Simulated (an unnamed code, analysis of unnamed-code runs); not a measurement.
**Can an added hole hop between O atoms in NiSO4 (Cmcm)?**

Aim: the energy barrier that a trapped hole meets when it moves from one O atom to another one nearby in NiSO4 (Cmcm). The model is a cell of 48 host atoms.

Method: plane-wave PAW DFT, PBEsol+U; relaxation of all atoms of a supercell at fixed charge in a uniform background; PAW set soft_1, in the unnamed code.

This is a report of a sequence of runs, with most program output left out.

## (1) The structure

The cell holds 48 atoms: 8 Ni, 8 S and 32 O. Its edges and angles: a = 10.093 Å, b = 8.158 Å, c = 9.408 Å, α = 69.7°, β = 49.3°, γ = 61.0°. It derives from NiSO4 (space group Cmcm). Nearest the centre at fractional (0.338, 0.814, 0.304): S13 at 0.87 Å, O45 at 1.21 Å, O29 at 1.21 Å, O19 at 2.11 Å, O35 at 2.12 Å, Ni2 at 2.46 Å, O38 at 2.51 Å, O23 at 2.96 Å.

Hubbard terms: Ni d 5.0 eV, O p 6.0 eV. They were chosen, not fitted, to curb self-interaction in the shells named, the trial site's among them. The two sites are O45 and O29. The cell's shortest repeat is 8.2 Å. The host's moments were started antiferromagnetic in the unit cell, high spin.

## (2) The cell without the carrier

The neutral cell is relaxed first, from small random displacements, so that bond lengths and moments with the carrier can be set beside those of a relaxed cell without it.

Contents of neutral.relax/input.yaml:

```yaml
crystal:
  lattice:
    - [0.0, 7.86845165, 6.32186744]
    - [5.15690987, 1.2e-07, 6.32186729]
    - [5.15690987, 7.86845153, 1.6e-07]
  atoms:
    - { symbol: Ni, position: [0.0, 0.0, 0.0], spin: 2.0 }
    - { symbol: Ni, position: [0.0, 0.0, 0.5], spin: 2.0 }
    - { symbol: Ni, position: [0.5, 0.5, 0.0], spin: 2.0 }
    - { symbol: Ni, position: [0.5, 0.5, 0.5], spin: 2.0 }
    - { symbol: Ni, position: [0.25, 0.25, 0.25], spin: -2.0 }
    - { symbol: Ni, position: [0.25, 0.25, 0.75], spin: -2.0 }
    - { symbol: Ni, position: [0.75, 0.75, 0.25], spin: -2.0 }
    - { symbol: Ni, position: [0.75, 0.75, 0.75], spin: -2.0 }
    - { symbol: S, position: [0.050324, 0.699676, 0.300324] }
    - { symbol: S, position: [0.050324, 0.699676, 0.800324] }
    - { symbol: S, position: [0.550324, 0.199676, 0.300324] }
    - { symbol: S, position: [0.550324, 0.199676, 0.800324] }
    - { symbol: S, position: [0.449676, 0.800324, 0.199676] }
    - { symbol: S, position: [0.449676, 0.800324, 0.699676] }
    - { symbol: S, position: [0.949676, 0.300324, 0.199676] }
    - { symbol: S, position: [0.949676, 0.300324, 0.699676] }
    - { symbol: O, position: [0.011115, 0.238885, 0.023962] }
    - { symbol: O, position: [0.011115, 0.238885, 0.523962] }
    - { symbol: O, position: [0.511115, 0.738885, 0.023962] }
    - { symbol: O, position: [0.511115, 0.738885, 0.523962] }
    - { symbol: O, position: [0.488885, 0.261115, 0.476038] }
    - { symbol: O, position: [0.488885, 0.261115, 0.976038] }
    - { symbol: O, position: [0.988885, 0.761115, 0.476038] }
    - { symbol: O, position: [0.988885, 0.761115, 0.976038] }
    - { symbol: O, position: [0.226038, 0.523962, 0.238885] }
    - { symbol: O, position: [0.226038, 0.523962, 0.738885] }
    - { symbol: O, position: [0.726038, 0.023962, 0.238885] }
    - { symbol: O, position: [0.726038, 0.023962, 0.738885] }
    - { symbol: O, position: [0.273962, 0.976038, 0.261115] }
    - { symbol: O, position: [0.273962, 0.976038, 0.761115] }
    - { symbol: O, position: [0.773962, 0.476038, 0.261115] }
    - { symbol: O, position: [0.773962, 0.476038, 0.761115] }
    - { symbol: O, position: [0.097219, 0.348071, 0.151929] }
    - { symbol: O, position: [0.097219, 0.348071, 0.651929] }
    - { symbol: O, position: [0.597219, 0.848071, 0.151929] }
    - { symbol: O, position: [0.597219, 0.848071, 0.651929] }
    - { symbol: O, position: [0.098071, 0.847219, 0.152781] }
    - { symbol: O, position: [0.098071, 0.847219, 0.652781] }
    - { symbol: O, position: [0.598071, 0.347219, 0.152781] }
    - { symbol: O, position: [0.598071, 0.347219, 0.652781] }
    - { symbol: O, position: [0.402781, 0.151929, 0.348071] }
    - { symbol: O, position: [0.402781, 0.151929, 0.848071] }
    - { symbol: O, position: [0.902781, 0.651929, 0.348071] }
    - { symbol: O, position: [0.902781, 0.651929, 0.848071] }
    - { symbol: O, position: [0.401929, 0.652781, 0.347219] }
    - { symbol: O, position: [0.401929, 0.652781, 0.847219] }
    - { symbol: O, position: [0.901929, 0.152781, 0.347219] }
    - { symbol: O, position: [0.901929, 0.152781, 0.847219] }
basis:
  ecutwfc: 420
  xc_grid: 2
hamiltonian:
  xc: pbesol
  hubbard:
    sites: [{ species: Ni, l: d, u_eff: 5.0 }, { species: O, l: p, u_eff: 6.0 }]
    projectors: ortho-atomic
  pseudopotentials: { kind: paw, paw: { folder: soft_1 }, xc_functional: pbe }
kpoints:
  mp_grid: { grid: [1, 1, 1] }
magnetization:
  spin_polarized: true
  initial_magnetization: 0
  spin_locking: { lock_magnetization: hard }
scf:
  occupations: { method: fermi_dirac, width: 0.01 }
  max_iter: 120
  lower_state_search: "off"
output:
  forces: true
relax:
  f_tol: 0.02
  max_steps: 70
  random_displacement: { amplitude: 0.04, seed: 7153 }
checkpoint:
  write: "../neutral.relax.run"
  compress: false
  write_wavefunctions: true
  write_every: 100000
```

On the command line:

```
dft run input.yaml --threads 4 --pin off --max-ram 9420MiB --backend cpu --events-out ev --progress --plain --runs-dir out
```

Run time: 15 s. Hardware: 4 threads of AMD EPYC 9B45 (Zen 5), shared host; peak memory 1.1 GiB; 55 s of CPU time.

The largest displacement from an ideal site is 0.051 Å.

## (3) The hole on the first site

The nearest neighbour or neighbours of the site start displaced and the site's starting moment is changed by the carrier's spin, since a carrier doesn't trap itself in the undistorted lattice.

Contents of A.relax/input.yaml:

```yaml
crystal:
  lattice:
    - [0.0, 7.86845165, 6.32186744]
    - [5.15690987, 1.2e-07, 6.32186729]
    - [5.15690987, 7.86845153, 1.6e-07]
  atoms:
    - { symbol: Ni, position: [0.00063, 0.00017, -0.000155], spin: 2.0 }
    - { symbol: Ni, position: [0.000611, 0.000162, 0.499837], spin: 2.0 }
    - { symbol: Ni, position: [0.500607, 0.500164, -0.000135], spin: 2.0 }
    - { symbol: Ni, position: [0.500645, 0.500158, 0.499831], spin: 2.0 }
    - { symbol: Ni, position: [0.250623, 0.25016, 0.249854], spin: -2.0 }
    - { symbol: Ni, position: [0.250641, 0.25016, 0.749836], spin: -2.0 }
    - { symbol: Ni, position: [0.750621, 0.75017, 0.249822], spin: -2.0 }
    - { symbol: Ni, position: [0.750622, 0.750152, 0.749846], spin: -2.0 }
    - { symbol: S, position: [0.050069, 0.700696, 0.299348] }
    - { symbol: S, position: [0.050128, 0.700686, 0.79929] }
    - { symbol: S, position: [0.550113, 0.200674, 0.299325] }
    - { symbol: S, position: [0.5501, 0.200704, 0.79934] }
    - { symbol: S, position: [0.457557, 0.819797, 0.180213] }
    - { symbol: S, position: [0.451111, 0.799644, 0.700396] }
    - { symbol: S, position: [0.951135, 0.29966, 0.200373] }
    - { symbol: S, position: [0.95114, 0.299634, 0.700375] }
    - { symbol: O, position: [0.012914, 0.237905, 0.028452] }
    - { symbol: O, position: [0.012899, 0.237876, 0.528464] }
    - { symbol: O, position: [0.512892, 0.737875, 0.028458] }
    - { symbol: O, position: [0.512864, 0.737896, 0.528484] }
    - { symbol: O, position: [0.48839, 0.262395, 0.471236] }
    - { symbol: O, position: [0.48835, 0.262452, 0.971253] }
    - { symbol: O, position: [0.988318, 0.762439, 0.471265] }
    - { symbol: O, position: [0.988387, 0.762425, 0.971202] }
    - { symbol: O, position: [0.221973, 0.52878, 0.237584] }
    - { symbol: O, position: [0.222045, 0.528779, 0.737504] }
    - { symbol: O, position: [0.722024, 0.028761, 0.237526] }
    - { symbol: O, position: [0.721998, 0.028785, 0.737579] }
    - { symbol: O, position: [0.27922, 0.971557, 0.262115] }
    - { symbol: O, position: [0.279206, 0.971564, 0.762159] }
    - { symbol: O, position: [0.779225, 0.471575, 0.262127] }
    - { symbol: O, position: [0.779227, 0.471547, 0.762137] }
    - { symbol: O, position: [0.09705, 0.343111, 0.15697] }
    - { symbol: O, position: [0.09708, 0.343068, 0.65694] }
    - { symbol: O, position: [0.597068, 0.843102, 0.156913] }
    - { symbol: O, position: [0.597039, 0.843088, 0.656973] }
    - { symbol: O, position: [0.093518, 0.846638, 0.153417] }
    - { symbol: O, position: [0.093541, 0.846642, 0.653366] }
    - { symbol: O, position: [0.59353, 0.346642, 0.153415] }
    - { symbol: O, position: [0.593547, 0.346642, 0.6534] }
    - { symbol: O, position: [0.404156, 0.157254, 0.342778] }
    - { symbol: O, position: [0.404137, 0.157295, 0.842797] }
    - { symbol: O, position: [0.904108, 0.657294, 0.342795] }
    - { symbol: O, position: [0.904183, 0.657244, 0.842746] }
    - { symbol: O, position: [0.407692, 0.653721, 0.346315], spin: 1.0 }
    - { symbol: O, position: [0.407664, 0.653709, 0.846339] }
    - { symbol: O, position: [0.907681, 0.153719, 0.346308] }
    - { symbol: O, position: [0.90769, 0.153707, 0.846323] }
total_charge: 1
basis:
  ecutwfc: 420
  xc_grid: 2
hamiltonian:
  xc: pbesol
  hubbard:
    sites: [{ species: Ni, l: d, u_eff: 5.0 }, { species: O, l: p, u_eff: 6.0 }]
    projectors: ortho-atomic
  pseudopotentials: { kind: paw, paw: { folder: soft_1 }, xc_functional: pbe }
kpoints:
  mp_grid: { grid: [1, 1, 1] }
magnetization:
  spin_polarized: true
  initial_magnetization: 1
  spin_locking: { lock_magnetization: hard }
scf:
  occupations: { method: fermi_dirac, width: 0.01 }
  max_iter: 120
  lower_state_search: "off"
output:
  forces: true
relax:
  f_tol: 0.015
  max_steps: 70
  escape_saddle: false
checkpoint:
  write: "../A.relax.run"
  compress: false
  write_wavefunctions: true
  write_every: 100000
```

Elapsed: 23 s, on 4 threads; peak memory 1.2 GiB.

The steps of the relaxation:

| step | energy less that of the first step (eV) | largest force component (eV/Å) |
| --- | --- | --- |
| 1 | 0.0000 | 3.3750 |
| 2 | -0.2372 | 2.1444 |
| 3 | -0.3884 | 0.4577 |
| 4 | -0.4005 | 0.1686 |
| 5 | -0.4048 | 0.0877 |
| 6 | -0.4059 | 0.0372 |
| 7 | -0.4062 | 0.0255 |
| 8 | -0.4062 | 0.0090 |

The atoms that moved most (Å):

| atom | dx | dy | dz | length |
| --- | --- | --- | --- | --- |
| O45 | 0.000 | -0.068 | -0.074 | 0.101 |
| Ni5 | 0.087 | -0.019 | 0.032 | 0.094 |
| Ni8 | -0.086 | -0.019 | 0.032 | 0.094 |
| O38 | -0.089 | 0.002 | 0.030 | 0.094 |
| O39 | 0.089 | 0.001 | 0.030 | 0.094 |
| Ni4 | 0.000 | 0.090 | -0.017 | 0.091 |
| Ni2 | 0.070 | -0.022 | -0.030 | 0.079 |
| Ni3 | -0.070 | -0.022 | -0.030 | 0.079 |

The moves above count from the input, in which the site's nearest neighbours were already displaced; the distances below compare with the cell without the carrier.

Distances from O45 without and with the hole:

| atom | without (Å) | with (Å) |
| --- | --- | --- |
| S13 | 1.44 | 1.60 |
| Ni4 | 1.98 | 2.12 |
| O19 | 2.38 | 2.38 |
| O29 | 2.38 | 2.38 |

The largest changes of the moments are 0.64 μB on O45, 0.03 μB on O29 and 0.03 μB on O19. The largest part sits on the chosen site.

## (4) The hole on the second site

The same start is made on the second site, to get the end of the hop.

Contents of B.relax/input.yaml:

```yaml
crystal:
  lattice:
    - [0.0, 7.86845165, 6.32186744]
    - [5.15690987, 1.2e-07, 6.32186729]
    - [5.15690987, 7.86845153, 1.6e-07]
  atoms:
    - { symbol: Ni, position: [0.00063, 0.00017, -0.000155], spin: 2.0 }
    - { symbol: Ni, position: [0.000611, 0.000162, 0.499837], spin: 2.0 }
[... 10 atom lines left out ...]
    - { symbol: S, position: [0.474241, 0.776538, 0.192251] }
[... 5 atom lines left out ...]
    - { symbol: O, position: [0.512892, 0.737875, 0.028458] }
[... 9 atom lines left out ...]
    - { symbol: O, position: [0.27922, 0.971557, 0.262115], spin: 1.0 }
[... 5 atom lines left out ...]
    - { symbol: O, position: [0.597068, 0.843102, 0.156913] }
[... 9 atom lines left out ...]
    - { symbol: O, position: [0.407692, 0.653721, 0.346315] }
[... 2 atom lines left out ...]
    - { symbol: O, position: [0.90769, 0.153707, 0.846323] }
total_charge: 1
basis:
  ecutwfc: 420
  xc_grid: 2
hamiltonian:
  xc: pbesol
  hubbard:
    sites: [{ species: Ni, l: d, u_eff: 5.0 }, { species: O, l: p, u_eff: 6.0 }]
    projectors: ortho-atomic
  pseudopotentials: { kind: paw, paw: { folder: soft_1 }, xc_functional: pbe }
kpoints:
  mp_grid: { grid: [1, 1, 1] }
magnetization:
  spin_polarized: true
  initial_magnetization: 1
  spin_locking: { lock_magnetization: hard }
scf:
  occupations: { method: fermi_dirac, width: 0.01 }
  max_iter: 120
  lower_state_search: "off"
output:
  forces: true
relax:
  f_tol: 0.015
  max_steps: 70
  escape_saddle: false
checkpoint:
  write: "../B.relax.run"
  compress: false
  write_wavefunctions: true
  write_every: 100000
```

The job ended after 28 s (4 threads; peak memory 1.2 GiB; 1.8 min of CPU time).

Distances from O29 without and with the hole:

| atom | without (Å) | with (Å) |
| --- | --- | --- |
| S13 | 1.48 | 1.63 |
| Ni2 | 2.12 | 2.29 |
| Ni5 | 2.12 | 2.30 |
| O19 | 2.41 | 2.37 |

The largest changes of the moments are 0.67 μB on O29, 0.04 μB on O19 and 0.02 μB on O35. The largest part sits on the chosen site.

(Continued in part 2 of 2.)

[Logs are printed without paths, hosts, clocks, repeated set-up lines and the standing remarks that a program may print on its own settings, such as how far it seeks lower states.]

[Hosts, paths, dates, database ids (printed as entryN), source tags and the programs' standing remarks are cut or masked in the printed files.]
